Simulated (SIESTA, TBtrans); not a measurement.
# Green-function transport: point contact of two Au(111) tips, apexes (Au and Au) 2.95 Å apart as built, 3 x 3 cell (relaxed at zero bias, lead layers held), part 3 of 3

The experiment to be met: in break junctions of the monovalent metals, Au among them, the last plateau before tunnelling lies close to 1 G0 and is taken as a one-atom contact (Quantum properties of atomic-sized conductors (review, 2002), arXiv cond-mat/0208239). Aim: how much does the transmission of point contact of two Au(111) tips, apexes (Au and Au) 2.95 Å apart as built, 3 x 3 cell (relaxed at zero bias, lead layers held) hang on the level of theory, and what does each level cost? The current runs along the third cell vector; the first and last atoms are layers of the leads.

SIESTA 5.4.2 and TBtrans 5.4.2; PBE, numerical atomic orbitals (SZP), PseudoDojo norm-conserving files converted to PSML; other levels are named step by step (the session's first sound run).

So far, transmission at the Fermi level: step 5 (transmission at zero bias, case PBE, SZP, periodic) 0.613; step 7 (case basis SZ) 0.161. Also open channels of the lead: step 5 7.69.

### Step 8. Self-consistent junction, 0 V, case functional LDA

This step: LDA, numerical atomic orbitals (SZP), PseudoDojo norm-conserving files converted to PSML; periodic run of the junction (SIESTA 5.4.2).

Changed here: functional LDA. The functional moves the levels of the channel against the Fermi level. The electrode was run again at this level first.

Input file DEV.fdf:

```
SystemLabel DEV
NumberOfAtoms 71
NumberOfSpecies 1
%block ChemicalSpeciesLabel
  1 79 Au
%endblock ChemicalSpeciesLabel
LatticeConstant 1.0 Ang
%block LatticeVectors
  8.845906 0.000000 0.000000
  4.422953 7.660779 0.000000
  0.000000 0.000000 26.784751
%endblock LatticeVectors
AtomicCoordinatesFormat Ang
%block AtomicCoordinatesAndAtomicSpecies
  0.000000 0.000000 1.203775 1
  1.474318 2.553593 1.203775 1
  2.948635 5.107186 1.203775 1
  2.948635 0.000000 1.203775 1
  4.422953 2.553593 1.203775 1
  5.897271 5.107186 1.203775 1
  5.897271 0.000000 1.203775 1
  7.371588 2.553593 1.203775 1
  8.845906 5.107186 1.203775 1
  1.474318 0.851198 3.611326 1
  2.948635 3.404791 3.611326 1
  4.422953 5.958384 3.611326 1
  4.422953 0.851198 3.611326 1
  5.897271 3.404791 3.611326 1
  7.371588 5.958384 3.611326 1
  7.371588 0.851198 3.611326 1
  8.845906 3.404791 3.611326 1
  10.320223 5.958384 3.611326 1
  2.948635 1.702395 6.018877 1
  4.422953 4.255988 6.018877 1
  5.897271 6.809581 6.018877 1
  5.897271 1.702395 6.018877 1
  7.371588 4.255988 6.018877 1
  8.845906 6.809581 6.018877 1
  8.845906 1.702395 6.018877 1
  10.320223 4.255988 6.018877 1
  11.794541 6.809581 6.018877 1
  5.896276 5.046869 8.161099 1
  4.471606 2.581670 8.161290 1
  7.318863 2.582894 8.161100 1
  5.895647 3.403853 10.281962 1
  5.892907 3.402278 14.077601 1
  5.894992 5.042159 16.205720 1
  4.474101 2.583122 16.207010 1
  7.314134 2.584142 16.205718 1
  2.948635 1.702395 18.358324 1
  4.422953 4.255988 18.358324 1
  5.897271 6.809581 18.358324 1
  5.897271 1.702395 18.358324 1
  7.371588 4.255988 18.358324 1
  8.845906 6.809581 18.358324 1
  8.845906 1.702395 18.358324 1
  10.320223 4.255988 18.358324 1
  11.794541 6.809581 18.358324 1
  0.000000 0.000000 20.765875 1
  1.474318 2.553593 20.765875 1
  2.948635 5.107186 20.765875 1
  2.948635 0.000000 20.765875 1
  4.422953 2.553593 20.765875 1
  5.897271 5.107186 20.765875 1
  5.897271 0.000000 20.765875 1
  7.371588 2.553593 20.765875 1
  8.845906 5.107186 20.765875 1
  1.474318 0.851198 23.173425 1
  2.948635 3.404791 23.173425 1
  4.422953 5.958384 23.173425 1
  4.422953 0.851198 23.173425 1
  5.897271 3.404791 23.173425 1
  7.371588 5.958384 23.173425 1
  7.371588 0.851198 23.173425 1
  8.845906 3.404791 23.173425 1
  10.320223 5.958384 23.173425 1
  2.948635 1.702395 25.580976 1
  4.422953 4.255988 25.580976 1
  5.897271 6.809581 25.580976 1
  5.897271 1.702395 25.580976 1
  7.371588 4.255988 25.580976 1
  8.845906 6.809581 25.580976 1
  8.845906 1.702395 25.580976 1
  10.320223 4.255988 25.580976 1
  11.794541 6.809581 25.580976 1
%endblock AtomicCoordinatesAndAtomicSpecies
XC.Functional LDA
XC.Authors PW92
PAO.BasisSize SZP
PAO.EnergyShift 0.01 Ry
PAO.SplitNorm 0.15
Mesh.Cutoff 250 Ry
ElectronicTemperature 300 K
Spin non-polarized
MaxSCFIterations 200
SCF.MustConverge true
SCF.DM.Tolerance 0.0001
SCF.H.Tolerance 0.001 eV
SCF.Mixer.Method Pulay
SCF.Mixer.Weight 0.05
SCF.Mixer.History 10
WriteMullikenPop 1
%block kgrid.MonkhorstPack
  3 0 0 0.0
  0 3 0 0.0
  0 0 1 0.0
%endblock kgrid.MonkhorstPack
%block TS.Elecs
  Left
  Right
%endblock TS.Elecs
%block TS.Elec.Left
  HS ELEC.TSHS
  chemical-potential Left
  semi-inf-direction -A3
  electrode-position 1
  bulk false
  Eta 0.0001 eV
  Out-of-core true
  tbt.Out-of-core false
%endblock TS.Elec.Left
%block TS.Elec.Right
  HS ELEC.TSHS
  chemical-potential Right
  semi-inf-direction +A3
  electrode-position end -1
  bulk false
  Eta 0.0001 eV
  Out-of-core true
  tbt.Out-of-core false
%endblock TS.Elec.Right
%block TS.ChemPots
  Left
  Right
%endblock TS.ChemPots
%block TS.ChemPot.Left
  mu V/2
  contour.eq
    begin
      C-Left
      T-Left
    end
%endblock TS.ChemPot.Left
%block TS.Contour.C-Left
  part circle
  from -130.0 eV + V/2 to -10 kT + V/2
  points 40
  method g-legendre
%endblock TS.Contour.C-Left
%block TS.Contour.T-Left
  part tail
  from prev to inf
  points 10
  method g-fermi
%endblock TS.Contour.T-Left
%block TS.ChemPot.Right
  mu -V/2
  contour.eq
    begin
      C-Right
      T-Right
    end
%endblock TS.ChemPot.Right
%block TS.Contour.C-Right
  part circle
  from -130.0 eV - V/2 to -10 kT - V/2
  points 40
  method g-legendre
%endblock TS.Contour.C-Right
%block TS.Contour.T-Right
  part tail
  from prev to inf
  points 10
  method g-fermi
%endblock TS.Contour.T-Right
TS.Elecs.Neglect.Principal true
TS.Contours.Eq.Pole 2.5 eV
%block TS.Contours.nEq
  neq
%endblock TS.Contours.nEq
%block TS.Contour.nEq.neq
  part line
  from -|V|/2 - 5 kT to |V|/2 + 5 kT
  delta 0.02 eV
  method mid-rule
%endblock TS.Contour.nEq.neq
SaveElectrostaticPotential true
DM.UseSaveDM true
SolutionMethod diagon
TS.HS.Save true
```

Command:

```sh
$ OMP_NUM_THREADS=1 mpirun -n 8 siesta DEV.fdf > lda.scf0.out
```

The program printed:

```text
[...]
initatomlists: Number of atoms, orbitals, and projectors:     71   923  1775
siesta: k-grid: Number of k-points = 5
Attempting to read DM from file... Failed...
InitMesh: MESH = 80 x 80 x 256 = 1638400
[...]
iscf     Eharris(eV)        E_KS(eV)     FreeEng(eV)     dDmax    Ef(eV) dHmax(eV)
[...]
scf:   20  -284923.896067  -284923.896071  -284923.921228  0.000009 -2.505619  0.001500
   scf:   21  -284923.896052  -284923.896062  -284923.921230  0.000025 -2.505761  0.001123
   scf:   22  -284923.896055  -284923.896059  -284923.921231  0.000008 -2.505795  0.001003
   scf:   23  -284923.896046  -284923.896052  -284923.921232  0.000012 -2.505818  0.000720
[...]
SCF Convergence by DM+H criterion
max |DM_out - DM_in|         :     0.0000116837
max |H_out - H_in|      (eV) :     0.0007204605
SCF cycle converged after 23 iterations
siesta:         Total = -284923.896052
siesta:         Fermi =      -2.505818
dhscf: Vacuum level (max, mean) =    1.723847    1.328514 eV
Job completed
```

Elapsed: 2.5 min, on 8 MPI ranks of Arm Neoverse N1, shared host; peak memory 1.8 GiB.

The largest force on an atom between the electrode layers is 1.3 eV/Å; atoms there that the relaxation held count too.

### Step 9. Transmission at zero bias, case functional LDA

This step: LDA, numerical atomic orbitals (SZP), PseudoDojo norm-conserving files converted to PSML; Hamiltonian of the periodic cell between leads' self-energies (TBtrans 5.4.2).

Input file TBT.fdf:

```
TS.Voltage 0 eV
TBT.HS DEV.TSHS
%block TBT.k
  4 0 0 0.0
  0 4 0 0.0
  0 0 1 0.0
%endblock TBT.k
%block TBT.Contour.line
  from -0.62 eV to 0.62 eV
  delta 0.04 eV
  method mid-rule
%endblock TBT.Contour.line
TBT.T.Bulk true
TBT.DOS.Gf true
TBT.T.Eig 5
TBT.Elecs.Eta 0.0001 eV
%include DEV.fdf
```

Command:

```sh
$ OMP_NUM_THREADS=1 mpirun -n 8 tbtrans TBT.fdf > lda.tbt0.out
```

The program printed:

```text
[set-up: chosen lines alone; mixer, timer, moment and ruler lines and repeats of a warning are left out throughout]
                           *  WELCOME TO TBtrans  *
reinit: Reading from file TBT.fdf
reinit: System Label: DEV
tbt: Number of transport k-points = 10
tbt: Electronic temperature (reference)             =  300.0000 K
tbt: No applied bias
tbt:           >> Electrodes <<
tbt: >> Left
tbt:   Chemical shift                               =    0.000000 eV
tbt:   Electronic temperature                       =  300.000000 K
[...]
tbt:   Electronic temperature                       =  300.000000 K
tbt:   Electrode self-energy imaginary Eta          =  0.1000E-03 eV
ts:              >> TBtrans contour <<
 Left principal cell is perfect!
 Right principal cell is perfect!
Region (17): [A]-device
  [ 28 -- 44 ]
  [ 1 -- 27 ]
  [ 28 -- 31 ]
  [ 45 -- 71 ]
  [ 33 -- 44 ]
Region (3): [TRI] device region
tbt: [memory] sum of electrode and sparse: 26.832 MB
tbt: Estimated file size of DEV.TBT.nc: 1.111 MB
[...]
Currents (ensure entire Fermi function window):
Left -> Right, V [V] / I [A]:  0.00000     V /  0.00000     A
Left -> Right, V [V] / P [W]:  0.00000     V /  0.00000     W
```

Wall time 4.7 min (8 MPI ranks); peak memory 0.77 GiB.

One spin. The transmission by energy, zero at the Fermi level:

```
energy (eV)  transmission
     -0.600         0.347
     -0.560         0.359
     -0.520         0.387
     -0.480         0.400
     -0.440         0.383
     -0.400         0.385
     -0.360         0.396
     -0.320         0.411
     -0.280         0.429
     -0.240         0.450
     -0.200         0.472
     -0.160         0.497
     -0.120         0.524
     -0.080         0.554
     -0.040         0.590
      0.000         0.635
      0.040         0.677
      0.080         0.666
      0.120         0.501
      0.160         0.433
      0.200         0.418
      0.240         0.418
      0.280         0.423
      0.320         0.431
      0.360         0.439
      0.400         0.448
      0.440         0.458
      0.480         0.468
      0.520         0.478
      0.560         0.488
      0.600         0.499
```

The conductance is 0.624 G0, 1.8 % over that of the case PBE, SZP, periodic. At the Fermi level one eigenchannel carries it, with T = 0.63 (means over the transverse mesh).

### Step 10. The ladder of levels

This step: transmission of one junction over levels of basis, functional and code, with cost (SIESTA post-processed).

The levels are set side by side. They share one geometry, unless a row names other leads, so they differ by the settings that each row names.

Times from shared hosts. Ladder, by row:

```
             level  program  T at E_F, sum over listed spins  conductance (G0)  r.m.s. of T(E) from the first row  core-minutes, all zero-bias steps
PBE, SZP, periodic  TBtrans                           0.6128            0.6129                                  0                              62.49
          basis SZ  TBtrans                           0.1609            0.1608                             0.3195                              29.13
    functional LDA  TBtrans                           0.6348            0.6242                            0.02002                              63.62
```

1e-10 stands for smaller values and for energies where a level's lead has no channel. Table of transmission by energy, zero at the Fermi level:

```
energy (eV)  PBE, SZP, periodic  basis SZ  functional LDA
     -0.600               0.352     0.175           0.347
     -0.560               0.352     0.175           0.359
     -0.520               0.365     0.174           0.387
     -0.480               0.395     0.173           0.400
     -0.440               0.405     0.172           0.383
     -0.400               0.389     0.173           0.385
     -0.360               0.393     0.172           0.396
     -0.320               0.407     0.172           0.411
     -0.280               0.424     0.170           0.429
     -0.240               0.444     0.169           0.450
     -0.200               0.465     0.168           0.472
     -0.160               0.489     0.167           0.497
     -0.120               0.514     0.165           0.524
     -0.080               0.542     0.164           0.554
     -0.040               0.574     0.162           0.590
      0.000               0.613     0.161           0.635
      0.040               0.665     0.159           0.677
      0.080               0.695     0.158           0.666
      0.120               0.590     0.156           0.501
      0.160               0.462     0.155           0.433
      0.200               0.424     0.153           0.418
      0.240               0.416     0.151           0.418
      0.280               0.419     0.150           0.423
      0.320               0.425     0.148           0.431
      0.360               0.433     0.146           0.439
      0.400               0.441     0.144           0.448
      0.440               0.451     0.143           0.458
      0.480               0.460     0.141           0.468
      0.520               0.470     0.139           0.478
      0.560               0.480     0.137           0.488
      0.600               0.491     0.136           0.499
```

### Step 11. Results

```yaml
conductance_pbe_szp_periodic: 0.613 G₀
conductance_basis_sz: 0.161 G₀
conductance_functional_lda: 0.624 G₀
largest_force_component_left_on_a_free_atom_in_the_relaxation_shown_at_its_settings: 0.0554 eV/Å
```

**Reading.** The conductance is 0.613 G0 by PBE, SZP, periodic and spans 0.161 (basis SZ) to 0.624 G0 (functional LDA) over the 3 levels of the ladder counted here; side tests aren't counted. So the choice decides the result. Against the experiment, the case PBE, SZP, periodic gives 0.613 G0, which is lower; 0 of the 3 cases fall between 0.9 and 1.05 G0. A histogram averages over many geometries, of which this is one. Among rungs that give a conductance the cost spans 29 to 64 core-minutes on shared hosts, where costs within about 30 % count as alike and the number of cycles enters too; among the ladder's rungs the cheapest within 10 % of the conductance by PBE, SZP, periodic is PBE, SZP, periodic or functional LDA, a match at the Fermi level that need not hold over the whole curve. The lower face lies in the electrode layer itself, so the junction's own Hamiltonian is kept there and the leads enter by their self-energies alone. In the case functional LDA T(E) doesn't run one way near the Fermi level; it lies from 0.55 to 0.68 within 0.08 eV. The transverse mesh and the energy step were not refined, so the conductance is not shown to be converged. After the relaxation the apexes stand 3.80 Å apart. Spin-orbit coupling is left out. Of the session's 11 records, 2 are not shown: repeated electrode runs and relaxations, cycles of the same form as earlier ones, some side tests of settings, or summaries that rest on unsound runs.

[Logs are printed without paths, hosts, clocks, repeated set-up lines and the standing remarks that a program may print on its own settings, such as how far it seeks lower states.]

[Hosts, paths, dates, database ids (printed as entryN), source tags and the programs' standing remarks are cut or masked in the printed files.]

[The hand estimate by Mott's formula is printed only where it lies within 25 % of the full integral.]
